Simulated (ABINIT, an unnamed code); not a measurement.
# Au (Gold): phonons and their coupling to the electrons, part 4 of 6

How strong is the electron-phonon coupling in Au (Gold)?

ABINIT 10.8.3; DFT PBE, scalar-relativistic, plane waves, PseudoDojo norm-conserving pseudopotentials.

So far. Step 7 (Dispersion): All branches are real along the path. Step 8 (Sums over the zone): At 300 K the heat capacity has reached 99 % of the Dulong-Petit value. The relaxed cell has a = 4.154 Å (conventional setting).

The database entry behind the starting cell differs from later determinations by our own check (0.1 to 0.3 % short, probably kX units), so it need not match the best structure at ambient conditions.

**10. Electron-phonon sums**

The double-delta sum over the Fermi surface is done by tetrahedra, which need no width.

File eph.abi:

```
# electron-phonon driver
optdriver 7
eph_task 1
getwfk_filepath "nscfo_WFK"
getddb_filepath "all_DDB"
getdvdb_filepath "all_DVDB"
ddb_ngqpt 4 4 4
eph_intmeth 2
eph_fsewin 0.15
symdynmat 0
dipdip 0
dipquad 0
quadquad 0
ph_ngqpt 12 12 12
ph_nqshift 1
ph_qshift 0.0 0.0 0.0
ph_intmeth 1
ph_smear 3.0 meV
ph_ndivsm 8
ph_nqpath 3
ph_qpath 
    0.0 0.0 0.0
    0.5 0.0 0.5
    0.625 0.25 0.625
prtphdos 0

# basis, mesh and filling
ecut 32.0
ngkpt 32 32 32
nshiftk 1
shiftk 0.0 0.0 0.0
istwfk *1
occopt 7
tsmear 0.01
nband 16
nstep 100
diemac 1000000.0
prtebands 0
prtgsr 0

# cell and atoms
acell 5.550999284 5.550999284 5.550999284
rprim 
    0.0 0.7071067812 0.7071067812
    0.7071067812 0.0 0.7071067812
    0.7071067812 0.7071067812 0.0
ntypat 1
znucl 79
natom 1
typat 1
xred 
    0.0 0.0 0.0
pp_dirpath "./pseudo"
pseudos "Au.upf"
```

On the command line:

```
$ mrgdv merge all_DVDB dfpt_gammao_POT1 dfpt_qo_DS1_POT1 dfpt_qo_DS1_POT2 dfpt_qo_DS2_POT1 dfpt_qo_DS2_POT2 dfpt_qo_DS3_POT1 dfpt_qo_DS4_POT1 dfpt_qo_DS4_POT2 dfpt_qo_DS4_POT3 dfpt_qo_DS5_POT1 dfpt_qo_DS5_POT3 dfpt_qo_DS6_POT1 dfpt_qo_DS7_POT1 dfpt_qo_DS7_POT2
$ OMP_NUM_THREADS=1 mpirun -n 16 abinit eph.abi > eph.log
```

eph.abo, the main output file:

```text
[banners, grids, parts of the stress and lines that vanish by symmetry left out]
- input  file    -> eph.abi
- output file    -> eph.abo
- root for input  files -> ephi
- root for output files -> epho

 Symmetries : space group Fm -3 m (#225); Bravais cF (face-center cubic)
================================================================================
 Values of the parameters that define the memory need of the present run
     intxc =       0    ionmov =       0      iscf =       7    lmnmax =       7
     lnmax =       7     mgfft =      30  mpssoang =       4    mqgrid =    3001
     natom =       1  nloc_mem =       1    nspden =       1   nspinor =       1
    nsppol =       1      nsym =      48    n1xccc =    2501    ntypat =       1
    occopt =       7   xclevel =       2
-    mband =          16        mffmem =           1         mkmem =          57
       mpw =        1059          nfft =       27000          nkpt =         897
================================================================================
================================================================================

--------------------------------------------------------------------------------
------------- Echo of variables that govern the present computation ------------
--------------------------------------------------------------------------------
-
- outvars: echo of selected default values
-   iomode0 =  0 , fftalg0 =312 , wfoptalg0 =  0
-
- outvars: echo of global parameters not present in the input file
-  max_nthreads =    1
-
 -outvars: echo values of preprocessed input variables --------
            acell      5.5509992840E+00  5.5509992840E+00  5.5509992840E+00 Bohr
              amu      1.96966540E+02
        ddb_ngqpt        4    4    4
           dipdip           0
          dipquad           0
             ecut      3.20000000E+01 Hartree
       eph_fsewin      1.50000000E-01 Hartree
-          fftalg         312
           istwfk        1    0    0    0    0    0    0    0    0    0
                         0    0    0    0    0    0    1    0    0    0
                         0    0    0    0    0    0    0    0    0    0
                         0    0    0    0    0    0    0    0    0    0
                         0    0    0    0    0    0    0    0    0    0
                       outvar_i_n : Printing only first  50 k-points.
              ixc     -101130
              kpt      0.00000000E+00  0.00000000E+00  0.00000000E+00
                       3.12500000E-02  0.00000000E+00  0.00000000E+00
                       6.25000000E-02  0.00000000E+00  0.00000000E+00
                       9.37500000E-02  0.00000000E+00  0.00000000E+00
                       [...]
                       outvar_i_n : Printing only first  50 k-points.
         kptrlatt       32    0    0      0   32    0      0    0   32
          kptrlen      1.77631977E+02
P           mkmem          57
            natom           1
            nband          16
            ngfft          30      30      30
             nkpt         897
            nstep         100
             nsym          48
           ntypat           1
              occ      2.000000  2.000000  2.000000  2.000000  2.000000  2.000000
                       2.000000  2.000000  2.000000  1.000000  0.000000  0.000000
                       0.000000  0.000000  0.000000  0.000000
                       2.000000  2.000000  2.000000  2.000000  2.000000  2.000000
                       [...]
                       prtocc : prtvol=0, do not print more k-points.
           occopt           7
        optdriver           7
       ph_intmeth        1
        ph_ndivsm           8
         ph_ngqpt       12   12   12
        ph_nqpath           3
         ph_smear      1.10247967E-04 Hartree
        prtebands           0
           prtgsr           0
         prtphdos           0
         quadquad           0
            rprim      0.0000000000E+00  7.0710678120E-01  7.0710678120E-01
                       7.0710678120E-01  0.0000000000E+00  7.0710678120E-01
                       7.0710678120E-01  7.0710678120E-01  0.0000000000E+00
          spgroup         225
        symdynmat        0
           symrel      1  0  0   0  1  0   0  0  1      -1  0  0   0 -1  0   0  0 -1
                       0 -1  1   0 -1  0   1 -1  0       0  1 -1   0  1  0  -1  1  0
                      -1  0  0  -1  0  1  -1  1  0       1  0  0   1  0 -1   1 -1  0
                       0  1 -1   1  0 -1   0  0 -1       0 -1  1  -1  0  1   0  0  1
                       [...]
            typat      1
              wtk        0.00003    0.00024    0.00024    0.00024    0.00024    0.00024
                         0.00024    0.00024    0.00024    0.00024    0.00024    0.00024
                         0.00024    0.00024    0.00024    0.00024    0.00012    0.00018
                         0.00073    0.00073    0.00073    0.00073    0.00073    0.00073
                       [...]
                       outvars : Printing only first  50 k-points.
            znucl       79.00000

================================================================================

 chkinp: Checking input parameters for consistency.

================================================================================
== DATASET  1 ==================================================================
-   mpi_nproc: 16, omp_nthreads: 1 (-1 if OMP is not activated)

--- !DatasetInfo
iteration_state: {dtset: 1, }
dimensions: {natom: 1, nkpt: 897, mband: 16, nsppol: 1, nspinor: 1, nspden: 1, mpw: 1059, }
cutoff_energies: {ecut:  32.0, pawecutdg:  -1.0, }
electrons: {nelect:   1.90000000E+01, charge:   0.00000000E+00, occopt:   7.00000000E+00, tsmear:   1.00000000E-02, }
meta: {optdriver: 7, eph_task: 1, }
...

 mkfilename: getwfk from: nscfo_WFK

 mkfilename: getddb from: all_DDB

 mkfilename: getdvdb from: all_DVDB

- Reading GS states from WFK file: nscfo_WFK
- Reading DDB from file: all_DDB
- Reading DVDB from file: all_DVDB

  ==== Info on the Cryst% object ====
 Real(R)+Recip(G) space primitive vectors, cartesian coordinates (Bohr,Bohr^-1):
 R(1)=  0.0000000  3.9251492  3.9251492  G(1)= -0.1273837  0.1273837  0.1273837
 R(2)=  3.9251492  0.0000000  3.9251492  G(2)=  0.1273837 -0.1273837  0.1273837
 R(3)=  3.9251492  3.9251492  0.0000000  G(3)=  0.1273837  0.1273837 -0.1273837
 Unit cell volume ucvol=  1.2094795E+02 bohr^3
 Angles (23,13,12)=  6.00000000E+01  6.00000000E+01  6.00000000E+01 degrees
 Time-reversal symmetry is present
 Reduced atomic positions [iatom, xred, symbol]:
    1)    0.0000000  0.0000000  0.0000000  Au

 DDB file with 8 blocks has been read.
- Cannot find dielectric tensor and Born effective charges in DDB file: all_DDB
 Values initialized with zeros.
- Cannot find quadrupole tensor in DDB file: all_DDB
 Values initialized with zeros.
       Homogeneous q point set in the B.Z.
 Grid q points  :       64
  1)   0.00000000E+00  0.00000000E+00  0.00000000E+00
  2)   2.50000000E-01  0.00000000E+00  0.00000000E+00
  3)   5.00000000E-01  0.00000000E+00  0.00000000E+00
  4)  -2.50000000E-01  0.00000000E+00  0.00000000E+00
  5)   0.00000000E+00  2.50000000E-01  0.00000000E+00
  6)   2.50000000E-01  2.50000000E-01  0.00000000E+00
  7)   5.00000000E-01  2.50000000E-01  0.00000000E+00
  8)  -2.50000000E-01  2.50000000E-01  0.00000000E+00
  9)   0.00000000E+00  5.00000000E-01  0.00000000E+00
 10)   2.50000000E-01  5.00000000E-01  0.00000000E+00
 11)   5.00000000E-01  5.00000000E-01  0.00000000E+00
 12)  -2.50000000E-01  5.00000000E-01  0.00000000E+00
 13)   0.00000000E+00 -2.50000000E-01  0.00000000E+00
 14)   2.50000000E-01 -2.50000000E-01  0.00000000E+00
[...]
58)   2.50000000E-01  5.00000000E-01 -2.50000000E-01
 59)   5.00000000E-01  5.00000000E-01 -2.50000000E-01
 60)  -2.50000000E-01  5.00000000E-01 -2.50000000E-01
 61)   0.00000000E+00 -2.50000000E-01 -2.50000000E-01
 62)   2.50000000E-01 -2.50000000E-01 -2.50000000E-01
 63)   5.00000000E-01 -2.50000000E-01 -2.50000000E-01
 64)  -2.50000000E-01 -2.50000000E-01 -2.50000000E-01

 The interatomic forces have been obtained

--- Pseudopotential description ------------------------------------------------
- pspini: atom type   1  psp file is ./pseudo/Au.upf

   6.12448423E+02                                ecore*ucvol(ha*bohr**3)
--------------------------------------------------------------------------------

 Linear tetrahedron method.
 Mesh step:  10.0 (meV) with npts: 14662
 From emin: ***** to emax:  43.9 (eV)
 Number of k-points in the IBZ: 897
 Fermi level:   1.20997118E+01 (eV)
 Total electron DOS at Fermi level in states/eV:   2.93634686E-01
 Total number of electrons at eF:   19.0

- Writing electron DOS to file: epho_EDOS

 ==== Fermi surface info ====
 FS integration done with tetrahedron method
 Total number of k-points in the full mesh: 32768
 For spin: 1
    Number of BZ k-points close to the Fermi surface: 32768 [100.0 %]
    Maximum number of bands crossing the Fermi level: 5
    min band: 7
    Max band: 11

 q-point =    0.000000E+00    0.000000E+00    0.000000E+00
 Mode number    Frequency (Ha)  Linewidth (Ha)  Lambda(q,n)
    1        0.000000E+00    0.000000E+00    0.000000E+00
    2        0.000000E+00    0.000000E+00    0.000000E+00
    3        0.000000E+00    0.000000E+00    0.000000E+00

 q-point =    2.500000E-01    0.000000E+00    0.000000E+00
 Mode number    Frequency (Ha)  Linewidth (Ha)  Lambda(q,n)
    1        1.544875E-04    3.075381E-08    5.133394E-02
    2        1.544875E-04    3.075360E-08    5.133359E-02
    3        4.325761E-04    2.290132E-07    4.875594E-02

 q-point =    5.000000E-01    0.000000E+00    0.000000E+00
 Mode number    Frequency (Ha)  Linewidth (Ha)  Lambda(q,n)
    1        2.453520E-04    4.609423E-08    3.050418E-02
    2        2.453520E-04    4.609405E-08    3.050406E-02
    3        6.298439E-04    2.950288E-07    2.962720E-02

 q-point =    2.500000E-01    2.500000E-01    0.000000E+00
 Mode number    Frequency (Ha)  Linewidth (Ha)  Lambda(q,n)
    1        2.243358E-04    3.737769E-08    2.958743E-02
    2        2.243358E-04    3.737769E-08    2.958743E-02
    3        4.535437E-04    1.301193E-06    2.519972E-01

 q-point =    5.000000E-01    2.500000E-01    0.000000E+00
 Mode number    Frequency (Ha)  Linewidth (Ha)  Lambda(q,n)
    1        2.896088E-04    1.558033E-07    7.400228E-02
[...]
q-point =   -2.500000E-01    2.500000E-01    0.000000E+00
 Mode number    Frequency (Ha)  Linewidth (Ha)  Lambda(q,n)
[...]
3        5.295400E-04    3.493728E-07    4.963451E-02

 q-point =    5.000000E-01    5.000000E-01    0.000000E+00
 Mode number    Frequency (Ha)  Linewidth (Ha)  Lambda(q,n)
    1        3.507154E-04    2.085703E-08    6.755148E-03
    2        3.507154E-04    2.085703E-08    6.755148E-03
    3        6.117899E-04    4.250592E-07    4.524149E-02

 q-point =   -2.500000E-01    5.000000E-01    2.500000E-01
 Mode number    Frequency (Ha)  Linewidth (Ha)  Lambda(q,n)
    1        3.372135E-04    4.874989E-07    1.707874E-01
    2        4.789132E-04    3.972997E-07    6.900755E-02
    3        4.789132E-04    3.973058E-07    6.900862E-02

 lambda=   0.1902

== END DATASET(S) ==============================================================
================================================================================

 -outvars: echo values of variables after computation
            acell      5.5509992840E+00  5.5509992840E+00  5.5509992840E+00 Bohr
           etotal      0.0000000000E+00
            fcart      0.0000000000E+00  0.0000000000E+00  0.0000000000E+00
           strten      0.0000000000E+00  0.0000000000E+00  0.0000000000E+00
================================================================================
```

Read from the output:

```
electron-phonon coupling constant                   : 0.1902
density of states at the Fermi level                : 0.2936 states/eV/cell
logarithmic mean frequency weighted by the coupling : 111.9 K
```

Couplings of single modes at the solved wavevectors; frequencies and widths converted from Hartree. Mode couplings:

```tsv
q (fractions)	mode	frequency (cm⁻¹)	lambda	linewidth (GHz)
0.25 0 0	1	33.9	0.0513	0.2
0.25 0 0	2	33.9	0.0513	0.2
0.25 0 0	3	94.9	0.0488	1.51
0.5 0 0	1	53.8	0.0305	0.3
0.5 0 0	2	53.8	0.0305	0.3
0.5 0 0	3	138.2	0.0296	1.94
0.25 0.25 0	1	49.2	0.0296	0.25
0.25 0.25 0	2	49.2	0.0296	0.25
0.25 0.25 0	3	99.5	0.252	8.56
0.5 0.25 0	1	63.6	0.074	1.03
0.5 0.25 0	2	77.2	0.1071	2.19
0.5 0.25 0	3	124.2	0.027	1.43
-0.25 0.25 0	1	49.8	4.00e-4	0
-0.25 0.25 0	2	76.7	0.0924	1.86
-0.25 0.25 0	3	116.2	0.0496	2.3
0.5 0.5 0	1	77	0.0068	0.14
0.5 0.5 0	2	77	0.0068	0.14
0.5 0.5 0	3	134.3	0.0452	2.8
-0.25 0.5 0.25	1	74	0.1708	3.21
-0.25 0.5 0.25	2	105.1	0.069	2.61
-0.25 0.5 0.25	3	105.1	0.069	2.61
```

ω_log is not in the output file: it is worked out here from the mode couplings with the weights of the stars. The run also writes an interpolated α²F; it is smeared by 3 meV, which distorts soft spectra, and is not used here.

λ sums to 0.19 on the q mesh, where the acoustic modes at Γ count as zero; the strongest single coupling, 0.25, is that of mode 3 at q = (0.25 0.25 0) (the Gaussian sums give totals of 0.16 and 0.19), a spike that the Gaussian sums don't show.

(Continued in part 5 of 6.)

[Host names and launcher messages were left out of these logs when they were recorded.]

[Logs are printed without paths, hosts, clocks, repeated set-up lines and the standing remarks that a program may print on its own settings, such as how far it seeks lower states.]

[Hosts, paths, dates, database ids (printed as entryN), source tags and the programs' standing remarks are cut or masked in the printed files.]
